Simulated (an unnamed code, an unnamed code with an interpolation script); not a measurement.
# GeS (Pnma): what limits a Wannier interpolation of GW, part 2 of 2

How do the Wannier model and the GW settings move the interpolated bands of GeS (Pnma)?

unnamed code; maximally localised Wannier functions, PBEsol, plane waves, PAW; PAW set soft_1. Known limits of the many-body steps: not at the basis limit; no spin-orbit coupling; coarse k mesh.

So far. Step 3 (Wannier model on 2×4×4): Near the gap the model misses directly solved bands by 32.7 meV r.m.s. and by 366 meV at most in the window tested. This tests the starting bands, not the corrections carried with them.

**5. G0W0: 2×4×4 mesh, 685 empty bands, screening to 150 eV, PAW set soft_1 files**

G0W0 replaces the xc potential by the self-energy, built once from these orbitals. Only a window of levels is corrected, while the sums run over the empty bands that the input names.

This step: G0W0 on PBEsol, plane waves, PAW; PAW set soft_1.

File input.yaml:

```yaml
crystal:
  lattice:
    - [10.481, 0.0, 0.0]
    - [0.0, 3.646, 0.0]
    - [0.0, 0.0, 4.299]
  atoms:
    - { symbol: Ge, position: [0.1221, 0.25, 0.1277] }
    - { symbol: Ge, position: [0.3779, 0.75, 0.6277] }
    - { symbol: Ge, position: [0.6221, 0.25, 0.3723] }
    - { symbol: Ge, position: [0.8779, 0.75, 0.8723] }
    - { symbol: S, position: [0.8495, 0.25, 0.5023] }
    - { symbol: S, position: [0.6505, 0.75, 0.0023] }
    - { symbol: S, position: [0.3495, 0.25, 0.9977] }
    - { symbol: S, position: [0.1505, 0.75, 0.4977] }
kpoints:
  mp_grid: { grid: [2, 4, 4] }
hamiltonian:
  xc: pbesol
  pseudopotentials: { kind: paw, paw: { folder: soft_1 }, xc_functional: pbe }
scf:
  occupations: { method: fixed }
gw:
  n_empty_bands: 685
  ecut_chi: 150.0
  qp_bands: [v16, c8]
  screening: { model: contour_deformation }
```

On the command line:

```console
$ dft run input.yaml --threads 3 --pin off --max-ram 92160MiB --backend cuda --events-out ev --progress --plain --runs-dir out --devices 1 --max-vram 13GiB
```

Numbers of over 12 decimals in the logs are rounded to 6 here.

The program printed:

```text
GPUs: using 1 of 1 available (devices: 1).
[...]
GPU FFT provider: cuFFT
GPU libraries: cuBLAS 13.8.2, cuFFT 12.4.0, cuSOLVER 12.3.4
Crystal: 8 atoms, lattice volume = 164.281 Å³
Basis set: ecut = 420 eV, 3225 PW (Γ)
Bands: 48, of which v1, the nominal top of the filled ones, is band 40 counted from 1 (39 counted from 0)
Symmetry: 8 space group operations
[...]
k-points: 18 of 32
[...]
0    32      3.8344   -16.4404     2.8900   -13.0936  0.7006     3.3752     3.3776  root
[...]
17    45     12.2809    -9.1168    -5.1037   -14.3893  0.7226    12.4502    12.4497  root
    17    46     12.2809    -9.1168    -5.1037   -14.3893  0.7226    12.4502    12.4497  root
    17    47     12.2809    -9.1168    -5.1037   -14.3893  0.7226    12.4502    12.4497  root
    17    48     12.2809    -9.1168    -5.1037   -14.3893  0.7226    12.4502    12.4497  root
[key lines of the parts left out:]
SCF converged after 8 iterations
Free energy (F): -20555.999816 eV
Fermi energy:    7.449102 eV
```

Elapsed: 1.8 min, on 1 × NVIDIA H100 80GB HBM3 (shared by 6 runs) with 3 threads of AMD EPYC 7R13 (Zen 3), shared host; peak memory 2.3 GiB.

The G0W0 gap on the mesh is 1.575 eV.

**6. G0W0: 2×4×4 mesh, 318 empty bands, screening to 90 eV, PAW set soft_1 files**

input.yaml, as its differences from that of step 5:

```diff
@@ -22,4 +22,4 @@
 gw:
-  n_empty_bands: 685
-  ecut_chi: 150.0
+  n_empty_bands: 318
+  ecut_chi: 90
   qp_bands: [v16, c8]
```

The program printed:

```text
GPUs: using 1 of 1 available (devices: 1).
[...]
GPU FFT provider: cuFFT
GPU libraries: cuBLAS 13.8.2, cuFFT 12.4.0, cuSOLVER 12.3.4
Crystal: 8 atoms, lattice volume = 164.281 Å³
Basis set: ecut = 420 eV, 3225 PW (Γ)
Bands: 48, of which v1, the nominal top of the filled ones, is band 40 counted from 1 (39 counted from 0)
Symmetry: 8 space group operations
[...]
k-points: 18 of 32
[...]
0    32      3.8344   -16.4404     3.0431   -13.0936  0.7041     3.5293     3.5307  root
[...]
17    45     12.2809    -9.1168    -4.9021   -14.3893  0.7234    12.6534    12.6513  root
    17    46     12.2809    -9.1168    -4.9021   -14.3893  0.7234    12.6534    12.6513  root
    17    47     12.2809    -9.1168    -4.9021   -14.3893  0.7234    12.6534    12.6513  root
    17    48     12.2809    -9.1168    -4.9021   -14.3893  0.7234    12.6534    12.6513  root
[key lines of the parts left out:]
SCF converged after 8 iterations
Free energy (F): -20555.999816 eV
Fermi energy:    7.449102 eV
```

Run time: 58 s. Hardware: 1 × NVIDIA H100 80GB HBM3 (shared by 6 runs) with 3 threads; peak memory 1.6 GiB; 1.8 min of CPU time.

The G0W0 gap on the mesh is 1.486 eV.

**7. G0W0: 2×4×4 mesh, 685 empty bands, screening to 150 eV, plasmon pole, PAW set soft_1 files**

input.yaml, as its differences from that of step 6:

```diff
@@ -22,5 +22,5 @@
 gw:
-  n_empty_bands: 318
-  ecut_chi: 90
+  n_empty_bands: 685
+  ecut_chi: 150.0
   qp_bands: [v16, c8]
-  screening: { model: contour_deformation }
+  screening: { model: godby_needs }
```

The program printed:

```text
GPUs: using 1 of 1 available (devices: 1).
[...]
GPU FFT provider: cuFFT
GPU libraries: cuBLAS 13.8.2, cuFFT 12.4.0, cuSOLVER 12.3.4
Crystal: 8 atoms, lattice volume = 164.281 Å³
Basis set: ecut = 420 eV, 3225 PW (Γ)
Bands: 48, of which v1, the nominal top of the filled ones, is band 40 counted from 1 (39 counted from 0)
Symmetry: 8 space group operations
[...]
k-points: 18 of 32
[...]
0    32      3.8344   -16.4404     2.7766   -13.0936  0.7513     3.2609     3.2641  root
[...]
17    45     12.2809    -9.1168    -5.0082   -14.3893  0.7697    12.5467    12.5452  root
    17    46     12.2809    -9.1168    -5.0082   -14.3893  0.7697    12.5467    12.5452  root
    17    47     12.2809    -9.1168    -5.0082   -14.3893  0.7697    12.5467    12.5452  root
    17    48     12.2809    -9.1168    -5.0082   -14.3893  0.7697    12.5467    12.5452  root
[key lines of the parts left out:]
SCF converged after 8 iterations
Free energy (F): -20555.999816 eV
Fermi energy:    7.449102 eV
```

Elapsed: 3.8 min, on 1 × NVIDIA H100 80GB HBM3 (shared by 6 runs) with 3 threads; peak memory 4.3 GiB.

The G0W0 gap on the mesh is 1.548 eV.

**8. Interpolated results**

Times are wall times on 1 × NVIDIA H100 80GB HBM3 (shared by 6 runs) with 3 threads of AMD EPYC 7R13 (Zen 3), shared host, good to a factor of about two.

| GW mesh | empty bands | cutoff (eV) | frequency | gap on mesh (eV) | gap over zone (eV) | direct gap (eV) | valence width (eV) | GW time |
| --- | --- | --- | --- | --- | --- | --- | --- | --- |
| 2×4×4 | 685 | 150 | contour deformation | 1.575 | 1.516 | 1.575 | 8.954 | 1.8 min |
| 2×4×4 | 318 | 90 | contour deformation | 1.486 | 1.427 | 1.486 | 9.019 | 58 s |
| 2×4×4 | 685 | 150 | plasmon pole | 1.548 | 1.483 | 1.548 | 9.098 | 3.8 min |

**9. Results**

| Quantity | Value |
| --- | --- |
| 2×4×4 mesh, 685 empty bands, screening to 150 eV, PAW set soft_1 files | 1.52 eV |
| 2×4×4 mesh, 318 empty bands, screening to 90 eV, PAW set soft_1 files | 1.43 eV |
| 2×4×4 mesh, 685 empty bands, screening to 150 eV, plasmon pole, PAW set soft_1 files | 1.48 eV |

What this shows: The largest change, −0.09 eV in the gap over the zone, comes with 2×4×4 mesh, 318 empty bands, screening to 90 eV, PAW set soft_1 files. The first run is a reference, not a converged one, and where a row moves several settings no single cause can be named. Coarser Wannier mesh (2×4×4): the miss near the gap goes from 4 (the model on 4×8×8) to 33 meV and the total spread from 67.7 to 60.3 Å². With 2×4×4 mesh, 318 empty bands, screening to 90 eV, PAW set soft_1 files the gap over the zone moves by −0.09 eV and that on the mesh by −0.09 eV. With 2×4×4 mesh, 685 empty bands, screening to 150 eV, plasmon pole, PAW set soft_1 files the gap over the zone moves by −0.03 eV and that on the mesh by −0.03 eV. Gaps over the zone and on the mesh differ where an edge lies off the mesh, or where a GW run starts from another density: the starting gap over the zone is 1.050 eV, on the GW meshes it is 1.050 eV. The 2×4×4 mesh is coarse for this cell (its supercell is 15 Å along the shortest edge). The RPA ε∞ on it, from the PBEsol start, is 11.55, 12.07 and 17.31; such meshes misread the long-range screening, most where the gap is narrow. The many-body steps are scalar-relativistic: spin-orbit coupling is not in them.

[Paths, hosts, dates, memory and timing lines, banners, echoed tables and standing remarks are left out of the program output.]

[Logs are printed without paths, hosts, clocks, repeated set-up lines and the standing remarks that a program may print on its own settings, such as how far it seeks lower states.]

[Runs of the session that timed out or met a known fault of the program may be left out.]

[Hosts, paths, dates, database ids (printed as entryN), source tags and the programs' standing remarks are cut or masked in the printed files.]
